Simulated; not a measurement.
# KCeS2: Hubbard U from linear response

Linear response gives U from how a shell's filling answers a small shift of its potential. The runs below do this for KCeS2.

Method: functionals named at each step; plane waves, collinear spin, no spin–orbit coupling.

In doubt: a part-filled 4f shell, where there is one, can sit in one of many states, so energies may not be the lowest and differences between runs may mislead.

## 1. Starting point

It takes space group R-3m (No. 166, trigonal). Conventional cell: a = 4.236 Å, b = 4.236 Å, c = 21.975 Å, α = 90.00°, β = 90.00°, γ = 120.00°. Nearest to K lie 6 S at 3.25 Å. Nearest to Ce lie 6 S at 2.88 Å. Nearest to S lie 3 Ce at 2.88 Å and 3 K at 3.25 Å. Farther neighbours and most contacts between anions are not listed.

The cell comes from a database of computed structures, and need not be the one that the compound takes in experiment.

Open 4f shells have many stationary orbital fillings and no spin–orbit coupling acts here, so energy differences of a few meV can stem from the filling and not from the order.

## 2. The reference order

The response depends on the magnetic state, so a state is chosen first, with a typed U.

2 starts were run under PBE with U = 6.12 eV on Ce f; the lowest per atom is taken, and its run is shown. Energies are taken at zero occupation width.

input.yaml

```yaml
crystal:
  lattice:
    - [2.117918684, 1.222780922, 7.325076571]
    - [-2.117918684, 1.222780922, 7.325076571]
    - [0.0, -4.89112369, 14.650153142]
  atoms:
    - { symbol: K, position: [0.5, 0.5, 0.25] }
    - { symbol: K, position: [0.5, 0.5, 0.75] }
    - { symbol: Ce, position: [0.0, 0.0, 0.0], spin: 1.0 }
    - { symbol: Ce, position: [0.0, 0.0, 0.5], spin: -1.0 }
    - { symbol: S, position: [0.26388192, 0.26388192, 0.13194096] }
    - { symbol: S, position: [0.26388192, 0.26388192, 0.63194096] }
    - { symbol: S, position: [0.73611808, 0.73611808, 0.36805904] }
    - { symbol: S, position: [0.73611808, 0.73611808, 0.86805904] }
magnetization:
  spin_polarized: true
kpoints:
  mp_grid: { grid: [7, 7, 4] }
hamiltonian:
  xc: pbe
  hubbard: { sites: [{ species: Ce, l: f, u_eff: 6.12 }] }
scf:
  occupations: { method: fermi_dirac, width: 0.05 }
output:
  eigenvalues: true
  write_density: true
  write_potential: true
  elf: true
  volumetric_format: npy
```

Launch:

```
dft run input.yaml --threads 2 --pin off --max-ram 5120MiB --backend cpu --events-out ev --progress --plain --runs-dir out
```

Numbers of over 12 decimals in the logs are rounded to 6 here.

The log of the run:

```text
basis.fft_grid_basis auto: the FFT boxes are laid along the combinations [[1, -1, 0], [0, 1, 0], [-1, -1, 1]] of the cell's own vectors, 4.236, 7.723 and 7.337 Å long. The dense box has 30×54×50 points. Along the cell's own vectors, as sized, it would have 54×54×108, 3.89 times as many. Of the 4 symmetry operations that the crystal satisfies within crystal.symmetry.tolerance (time reversal apart; of a slab, those tha [...]
K: projections on atomic orbitals take those of the free atom [Ne] 3s2 3p6 4s1, of charge +0.00 (hamiltonian.pseudopotentials.projection_atoms); the dataset's partial waves leave at most 2.3e-7 of an orbital's norm unspanned inside its sphere
Ce: projections on atomic orbitals take those of the free atom [Kr 4d10] 4f1 5s2 5p6 5d1 6s2, of charge +0.00 (hamiltonian.pseudopotentials.projection_atoms); the dataset's partial waves leave at most 1.4e-5 of an orbital's norm unspanned inside its sphere
S: projections on atomic orbitals take those of the free atom [Ne] 3s2 3p4, of charge +0.00 (hamiltonian.pseudopotentials.projection_atoms); the dataset's partial waves leave at most 1.6e-7 of an orbital's norm unspanned inside its sphere
band count auto-derived: 52 (N_el = 66.0; filled up to band 33; 42 by the electrons, moments and atoms)
Engine: dft, aarch64-unknown-linux-gnu
Pseudopotentials: kind: paw
Pseudopotential: K, paw, valence charge 9, recommended cutoff 420 eV (normal), K.paw
Pseudopotential: Ce, paw, valence charge 12, recommended cutoff 420 eV (normal), Ce.paw
Pseudopotential: S, paw, valence charge 6, recommended cutoff 420 eV (normal), S.paw
[...]
Absolute magnetization: 2.1191 μB (∫|ρ↑−ρ↓|, with the PAW one-centre terms)
Spin contamination: 1.0025 ħ² per cell (⟨S²⟩ above its minimum at these occupations)
Per-site moments (μB) at R_I (Å): [(-1.7266693442472583e-9, 1.339493), (-1.726669270063431e-9, 1.339493), (0.978264, 1.189123), (-0.978263, 1.189123), (-0.00396806, 1.189123), (0.00396806, 1.189123), (0.00396806, 1.189123), (-0.00396806, 1.189123)]
Free energy (F): -19848.446121 eV
Harris-Foulkes:  -19848.446121 eV  (|F-HF|=2.40e-10)
Internal energy: -19848.446121 eV  (E = F + TS)
E sigma→0 (E₀):  -19848.446121 eV
Fermi energy:    6.780924 eV
--- Per-component energies (eV) ---
  E_band       = -333.086339
  E_kinetic    = 1673.992431
  E_local      = -2740.179954  (includes V_loc(G=0)·N_el)
  E_nonlocal   = 62.189970
  E_hartree    = 930.262816
  E_xc         = -1106.530967
  E_vxc        = -1176.377079  (∫ρ·V_xc dr)
  E_hubbard    = 0.642201  (on-site DFT+U / exact-exchange correction)
  E_vhub       = -5.466396  (the Hubbard potential's part of the band-sum identity)
  E_paw        = -14924.621803  (= ΣΔE_a)
  E_vpaw       = -7.771690  (= ΣTr[D̂ρ^β])
  E_aug_tail   = 0.000000  (compensation charges beyond the density's cutoff)
  E_ewald      = -3744.200815
  E_smearing   = -0.000000  (= −TS)
  E_closure    = 0.000000  (closes the sum)
  Σ components = -19848.446121   (vs F -19848.446121, Δ=0.00e0)
--- Band table (eV; the first three rows and the last of 120) ---
  k-point 0 ↑: bands = [... 29 lower, 5.1268, 5.3344, 5.5303, 5.5304, 8.4199, 9.0701, 9.0818, 9.5263, ... 22 higher]
  k-point 1 ↑: bands = [... 29 lower, 5.0636, 5.1228, 5.3802, 5.4070, 8.4980, 8.9881, 9.3254, 9.6791, ... 22 higher]
  k-point 2 ↑: bands = [... 29 lower, 5.1963, 5.2065, 5.3379, 5.3545, 8.6315, 8.8256, 9.8045, 9.8692, ... 22 higher]
  k-point 59 ↓: bands = [... 29 lower, 4.8901, 4.9098, 5.3111, 5.3306, 8.7569, 8.9364, 9.0754, 9.0919, ... 22 higher]
Occupation matrices written to <dir>
[key lines of the parts left out:]
SCF converged after 13 iterations (6 of them in the search for the orbital order of the open f shells)
Magnetization: 0.0000 μB (33.0000 up, 33.0000 down)
```

Elapsed: 3.5 min, on 2 threads of Arm Neoverse V1, shared host; peak memory 1.4 GiB.

Reading the cycles: dr2 is the Hartree energy of the density residual (eV), the measure of convergence; HF is the Harris–Foulkes estimate of the energy, which meets the free energy F at convergence.

| start | atoms | final state | energy (meV an atom) |
| --- | --- | --- | --- |
| parallel + | 4 | ferromagnetic | 0.1 |
| compensated q=(0,0,1/2) +− | 8 | antiferromagnetic | 0.0 |

Spin moment in the sphere by atom:

| atom | spin moment in the sphere (μB) |
| --- | --- |
| K1 | 0.000 |
| K2 | 0.000 |
| Ce3 | 0.978 |
| Ce4 | -0.978 |
| S5 | -0.004 |
| S6 | 0.004 |
| S7 | 0.004 |
| S8 | -0.004 |

Spin density of the compensated q=(0,0,1/2) +− start:

Spin density in the ac plane at fractional y = 0.000, with atoms of Ce within 0.2 Å of it.

Ten even steps from '0' (-1.4 e/Å³) to '9' (1.4 e/Å³), each cell a mean:
```
8965555544444444555556
5565544444444444445555
5545555554444444444555
5554554555444444444445
4555555555544444444444
4445555555444444444444
4444455555444444444444
4444444555444444444444
4444444445544444545544
4444444444444444444444
4444444444444444554333
0344444444444444444420
1034444444444444444443
4434455444444444444444
4454444444444444444444
4444444444445544444444
4444444444444555444444
4444444444444555554444
4444444444444555555544
4444444444445555555555
5544444444444554454455
5555444444444445555555
5555544444444455445666
9655555444444445555579
```
Columns run along a (7.7 Å), rows up along c (15.4 Å). Atoms in or near the plane, at fractional coordinates: Ce at (0.00, 0.00), Ce at (0.00, 0.50).

## 3. PBE, one cell

The cheapest recipe shifts the site in the one cell.

input.yaml

```yaml
crystal:
  lattice:
    - [2.117918684, 1.222780922, 7.325076571]
    - [-2.117918684, 1.222780922, 7.325076571]
    - [0.0, -4.89112369, 14.650153142]
  atoms:
    - { symbol: K, position: [0.5, 0.5, 0.25] }
    - { symbol: K, position: [0.5, 0.5, 0.75] }
    - { symbol: Ce, position: [0.0, 0.0, 0.0], spin: 1.1 }
    - { symbol: Ce, position: [0.0, 0.0, 0.5], spin: -1.1 }
    - { symbol: S, position: [0.26388192, 0.26388192, 0.13194096] }
    - { symbol: S, position: [0.26388192, 0.26388192, 0.63194096] }
    - { symbol: S, position: [0.73611808, 0.73611808, 0.36805904] }
    - { symbol: S, position: [0.73611808, 0.73611808, 0.86805904] }
magnetization:
  spin_polarized: true
kpoints:
  mp_grid: { grid: [5, 5, 3] }
hamiltonian:
  xc: pbe
  hubbard: { sites: [{ species: Ce, l: f, u_eff: linear-response }] }
scf:
  occupations: { method: fermi_dirac, width: 0.05 }
output:
  eigenvalues: true
```

The log of the run:

```text
[...]
davidson cushion auto → on  (block headroom 10 < Hubbard manifold empty extent 14; pin scf.eigensolver.cushion to override)
LR-U cycle 1: input U_eff = [0.000, 0.000] eV
Crystal: 8 atoms, lattice volume = 227.641 Å³
Basis set: ecut = 420 eV, 4443 PW (Γ), FFT grids on a1−a2, a2, −a1−a2+a3
Bands: 43, of which v1, the nominal top of the filled ones, is band 33 counted from 1 (32 counted from 0)
Symmetry: 4 space group operations
[...]
k-points: 24 of 75
[...]
Starting moments: Σ|m| = 2.2 μB on 2 of 8 sites
[...]
iter 1 solved again at ethr=3.63e-2 eV; its pass at ethr=1.00e-1 eV (dr2=2.40e1 eV) is discarded
SCF iter   1: F=—  HF=-19853.939115 eV  |F-HF|=—  |Δ(HF+E_count)|=         —  Δρ=6.32e-2 (↑6.32e-2 ↓6.32e-2)  dr2=2.44e1  dr2_m=4.41e-1  M=0.000 μB ∫|m|=0.452 μB  β_m=0.30  ethr=3.63e-2  ⟨swp⟩=3.2  Hψ=5485  notcnv=0
[...]
spin=Collinear: Kerker preconditioning applied to the charge; magnetization (m = ρ↑ − ρ↓) channel mixes plain (no charge-response kernel on spin).
[...]
SCF iter   4: F=—  HF=-19849.157382 eV  |F-HF|=—  |Δ(HF+E_count)|=   4.56e-3  Δρ=3.98e-3 (↑3.98e-3 ↓3.98e-3)  dr2=1.41e-1  dr2_m=5.39e-3  M=0.000 μB ∫|m|=1.820 μB  β_m=0.30  ethr=1.51e-3  ⟨swp⟩=3.3  Hψ=2898  notcnv=0
[...]
spin-set hold released at iteration 4 (site moments contracting): the magnetisation degrees of freedom join the quasi-Newton model from the next iteration; the mixer history was flushed
SCF iter   5: F=—  HF=-19849.280717 eV  |F-HF|=—  |Δ(HF+E_count)|=   1.23e-1  Δρ=4.02e-3 (↑4.02e-3 ↓4.02e-3)  dr2=1.03e-1  dr2_m=1.26e-2  M=0.000 μB ∫|m|=1.902 μB  β_m=0.60  ethr=2.14e-4  ⟨swp⟩=4.5  Hψ=2535  notcnv=0
[...]
SCF iter  26: F=-19849.560911 eV  HF=-19849.560911 eV  |F-HF|=7.28e-12  |Δ(HF+E_count)|=  4.37e-11  Δρ=2.92e-8 (↑2.92e-8 ↓2.92e-8)  dr2=9.26e-12  dr2_m=6.80e-13  M=0.000 μB ∫|m|=2.117 μB  ethr=1.00e-12  ⟨swp⟩=2.1  Hψ=2131  notcnv=0
SCF 1 converged in 26 iterations: F = -19849.560911 eV  dr2 = 9.26e-12
[...]
Starting moments: Σ|m| = 2.2 μB on 2 of 8 sites; this step starts from the density that it was given
[...]
the translation (0, 0, 0.5) carries every atom to within crystal.symmetry.tolerance of an atom of its element with the starting moment reversed, but both spin channels are solved: the Hamiltonian holds a term that the translation does not carry onto itself
[...]
SCF 2 converged in 17 iterations: F = -19849.545236 eV  dr2 = 5.82e-13
[...]
SCF 3 converged in 16 iterations: F = -19849.576604 eV  dr2 = 2.22e-12
LR-U cycle 1: largest |computed − input| of the U and V asked for = 7.0293 eV
LR-U result after 1 cycle(s), on one cell, whose images are shifted too, at d_alpha = 0.0125 eV:
  orbit [2]: n₀ = 1.2547, χ₀ = -0.9495 eV⁻¹, χ = -0.1207 eV⁻¹, U = 7.029 eV, projected Ū = 7.029 eV over the magnetic orbit of site 2 (written back: yes)
[...]
Signs of the perturbation — the screened responses to the two lie 0.04 % off their mean on orbit [2]
[...]
SCF 4 converged in 20 iterations: F = -19848.354889 eV  dr2 = 3.95e-8
SCF converged after 20 iterations
Magnetization: 0.0000 μB (33.0000 up, 33.0000 down)
Absolute magnetization: 2.1160 μB (∫|ρ↑−ρ↓|, with the PAW one-centre terms)
[...]
Per-site moments (μB) at R_I (Å): [(1.3253091777912807e-16, 1.339493), (-1.3294423868837248e-16, 1.339493), (0.977834, 1.189123), (-0.977834, 1.189123), (-0.00378954, 1.189123), (0.00378954, 1.189123), (0.00378954, 1.189123), (-0.00378954, 1.189123)]
Free energy (F): -19848.354889 eV
[...]
Internal energy: -19848.354889 eV  (E = F + TS)
E sigma→0 (E₀):  -19848.354889 eV
Fermi energy:    6.795003 eV
[...]
--- Band table (eV; the first three rows and the last of 48) ---
  k-point 0 ↑: bands = [... 29 lower, 5.1363, 5.3522, 5.5488, 5.5490, 8.4107, 9.0569, 9.0686, 9.5273, ... 6 higher]
  k-point 1 ↑: bands = [... 29 lower, 5.1416, 5.1686, 5.3471, 5.4087, 8.5433, 8.9146, 9.5007, 9.7561, ... 6 higher]
  k-point 2 ↑: bands = [... 29 lower, 4.6773, 5.0934, 5.2880, 5.4038, 8.8176, 8.9823, 9.5353, 9.7103, ... 6 higher]
  k-point 23 ↓: bands = [... 29 lower, 4.7114, 5.1433, 5.2320, 5.3287, 8.5909, 8.8734, 9.1393, 9.5151, ... 6 higher]
Occupation matrices written to <dir>
```

Run time: 2.2 min. Hardware: 2 threads; peak memory 0.96 GiB.

Bare and screened response, and U:

| site | electrons | χ₀ (1/eV) | χ (1/eV) | U (eV) |
| --- | --- | --- | --- | --- |
| Ce3 | 1.255 | -0.9495 | -0.1207 | 7.03 |
| Ce4 | 1.255 | -0.9495 | -0.1207 | 7.03 |

For Ce3 the on-site elements alone give 1/χ₀ − 1/χ = 7.24 eV, the inverses of the full matrices 5.74 eV, and the program reports 7.03 eV, after an interpolation towards a dense mesh that it makes on unshifted meshes and on single cells of several shells. The state, moments and gap printed next belong to the closing SCF at this U.

Read from the output:

- magnetization: 0 μB
- final state: antiferromagnetic
- largest moment: 0.978 μB

U on Ce is 7.03 eV. All images of the site are shifted together here, so the value is not converged.

## 4. PBE, q-mesh 2×2×1

A mesh of wavevectors stands for a supercell in which the shifted site is farther from its images.

input.yaml: that of step 3 with these lines changed.

```diff
@@ -17,6 +17,8 @@
 kpoints:
-  mp_grid: { grid: [5, 5, 3] }
+  mp_grid: { grid: [6, 6, 3] }
 hamiltonian:
   xc: pbe
-  hubbard: { sites: [{ species: Ce, l: f, u_eff: linear-response }] }
+  hubbard:
+    sites: [{ species: Ce, l: f, u_eff: linear-response }]
+    lr: { qmesh: [2, 2, 1] }
 scf:
```

The log of the run:

```text
[...]
LR-U cycle 1: input U_eff = [0.000, 0.000] eV
Crystal: 8 atoms, lattice volume = 227.641 Å³
Basis set: ecut = 420 eV, 4443 PW (Γ), FFT grids on a1−a2, a2, −a1−a2+a3
Bands: 43, of which v1, the nominal top of the filled ones, is band 33 counted from 1 (32 counted from 0)
Symmetry: 4 space group operations
[...]
k-points: 34 of 108
[...]
Starting moments: Σ|m| = 2.2 μB on 2 of 8 sites
[...]
SCF iter  27: F=-19849.561346 eV  HF=-19849.561346 eV  |F-HF|=0.00e0  |Δ(HF+E_count)|=  1.09e-11  Δρ=2.92e-8 (↑2.92e-8 ↓2.92e-8)  dr2=7.06e-12  dr2_m=5.12e-13  M=0.000 μB ∫|m|=2.117 μB  ethr=1.00e-12  ⟨swp⟩=2.0  Hψ=3020  notcnv=0
SCF 1 converged in 27 iterations: F = -19849.561346 eV  dr2 = 7.06e-12
[...]
LR-U reference ψ shed before the perturbed-orbit SCFs — 0.19 GiB of wavefunction and exchange-operator storage released
NSCF: frozen V_eff on 34 k-points
[...]
DFPT response loops at q = (0, -0.5, 0) (fractional): preconditioner auto → Kerker (q_TF=auto, 2.220 Å⁻¹) (partly filled bands, converged f_vac=0.034); β = 1.00, the filter's whole step (`scf.mixing.beta` (0.30) is not read by the response loops under this deck's `scf.mixing.preconditioner`; to damp them name `kerker` or `kerker_dos`, under which they read `scf.mixing.beta`, and type it under 1.00, their step now; both keys bind the ground state too); Broyden in place of MSR1
[...]
LR-U cycle 1: largest |computed − input| of the U and V asked for = 6.8135 eV
LR-U result after 1 cycle(s), on the 2×2×1 q mesh at shift [0, 0, 0]:
[...]
q = [0.0000, 0.0000, 0.0000], weight 0.2500: sites [2] shifted on 34 pairs of k-points with 57 bands, 10 passes, the loops' stops and last bands leave some 3.2e-5 eV⁻¹ in χ
[...]
SCF 2 converged in 20 iterations: F = -19848.375805 eV  dr2 = 3.54e-8
SCF converged after 20 iterations
Magnetization: 0.0000 μB (33.0000 up, 33.0000 down)
Absolute magnetization: 2.1167 μB (∫|ρ↑−ρ↓|, with the PAW one-centre terms)
[...]
Per-site moments (μB) at R_I (Å): [(1.531383977897322e-16, 1.339493), (-1.535659452969251e-16, 1.339493), (0.977925, 1.189123), (-0.977925, 1.189123), (-0.00383746, 1.189123), (0.00383746, 1.189123), (0.00383746, 1.189123), (-0.00383746, 1.189123)]
Free energy (F): -19848.375805 eV
[...]
Internal energy: -19848.375805 eV  (E = F + TS)
E sigma→0 (E₀):  -19848.375805 eV
Fermi energy:    6.767657 eV
[...]
--- Band table (eV; the first three rows and the last of 68) ---
  k-point 0 ↑: bands = [... 29 lower, 5.1342, 5.3481, 5.5447, 5.5448, 8.4127, 9.0598, 9.0716, 9.5271, ... 6 higher]
  k-point 1 ↑: bands = [... 29 lower, 5.1396, 5.1664, 5.3441, 5.4053, 8.5448, 8.9161, 9.4992, 9.7539, ... 6 higher]
  k-point 2 ↑: bands = [... 29 lower, 4.8066, 5.0533, 5.3442, 5.4052, 8.8340, 8.8929, 9.5002, 9.7477, ... 6 higher]
  k-point 33 ↓: bands = [... 29 lower, 5.1644, 5.1781, 5.2351, 5.2762, 8.2083, 8.7832, 9.5063, 9.6667, ... 6 higher]
Occupation matrices written to <dir>
```

Elapsed: 14 min, on 2 threads; peak memory 3 GiB.

Site by site:

| site | electrons | χ₀ (1/eV) | χ (1/eV) | U (eV) |
| --- | --- | --- | --- | --- |
| Ce3 | 1.255 | -1.488 | -0.1335 | 6.81 |
| Ce4 | 1.255 | -1.488 | -0.1335 | 6.81 |

For Ce3 the on-site elements alone give 1/χ₀ − 1/χ = 6.82 eV, the inverses of the full matrices 6.46 eV, and the program reports 6.81 eV, after an interpolation towards a dense mesh that it makes on unshifted meshes and on single cells of several shells. The state, moments and gap printed next belong to the closing SCF at this U.

Read from the output:

| Item | Value |
| --- | --- |
| magnetization | 0 μB |
| final state | antiferromagnetic |
| largest moment | 0.978 μB |

U on Ce is 6.81 eV here against 7.03 eV (-3 %) in the run that differs in the way the response is sampled and in its k-mesh (PBE, one cell), at 6.4 times its CPU time.

## 5. PBE, shifted q-mesh 2×2×1

A mesh of wavevectors stands for a supercell in which the shifted site is farther from its images; shifted off q = 0, it leaves out the wavevector at which all images move together.

input.yaml: that of step 4 with these lines changed.

```diff
@@ -17,3 +17,3 @@
 kpoints:
-  mp_grid: { grid: [6, 6, 3] }
+  mp_grid: { grid: [8, 8, 4] }
 hamiltonian:
@@ -22,3 +22,3 @@
     sites: [{ species: Ce, l: f, u_eff: linear-response }]
-    lr: { qmesh: [2, 2, 1] }
+    lr: { qmesh: [2, 2, 1], qmesh_shift: [0.5, 0.5, 0.5] }
 scf:
```

The log of the run:

```text
basis.fft_grid_basis auto: the FFT boxes are laid along the combinations [[1, -1, 0], [0, 1, 0], [-1, -1, 1]] of the cell's own vectors, 4.236, 7.723 and 7.337 Å long. The dense box has 30×54×50 points. Along the cell's own vectors, as sized, it would have 54×54×108, 3.89 times as many. Of the 4 symmetry operations that the crystal satisfies within crystal.symmetry.tolerance (time reversal apart; of a slab, those tha [...]
[...]
LR-U reference ψ shed before the perturbed-orbit SCFs — 0.44 GiB of wavefunction and exchange-operator storage released
NSCF: frozen V_eff on 78 k-points
NSCF: frozen V_eff on 288 k-points
[...]
DFPT response loops at q = (0.25, 0.25, -0.5) (fractional): preconditioner auto → Kerker (q_TF=auto, 2.220 Å⁻¹) (partly filled bands, converged f_vac=0.034); β = 1.00, the filter's whole step (`scf.mixing.beta` (0.30) is not read by the response loops under this deck's `scf.mixing.preconditioner`; to damp them name `kerker` or `kerker_dos`, under which they read `scf.mixing.beta`, and type it under 1.00, their step now; both keys bind the ground state too); Broyden in place of MSR1
```

Elapsed: 12 min, on 2 threads; peak memory 4 GiB.

The run was stopped unfinished when the time set aside for it ran out, so what it printed is not taken as a result.

[end of part 1 of 2]

[Logs and program files are shortened in this print: banners, set-up blocks, solver, clock and traceback lines can be left out without a mark of their own.]

[Logs are printed without paths, hosts, clocks, repeated set-up lines and the standing remarks that a program may print on its own settings, such as how far it seeks lower states.]

[Hosts, paths, dates, database ids (printed as entryN), source tags and the programs' standing remarks are cut or masked in the printed files.]

[Where a cell is said to come from a database of computed structures, the database is the Materials Project.]
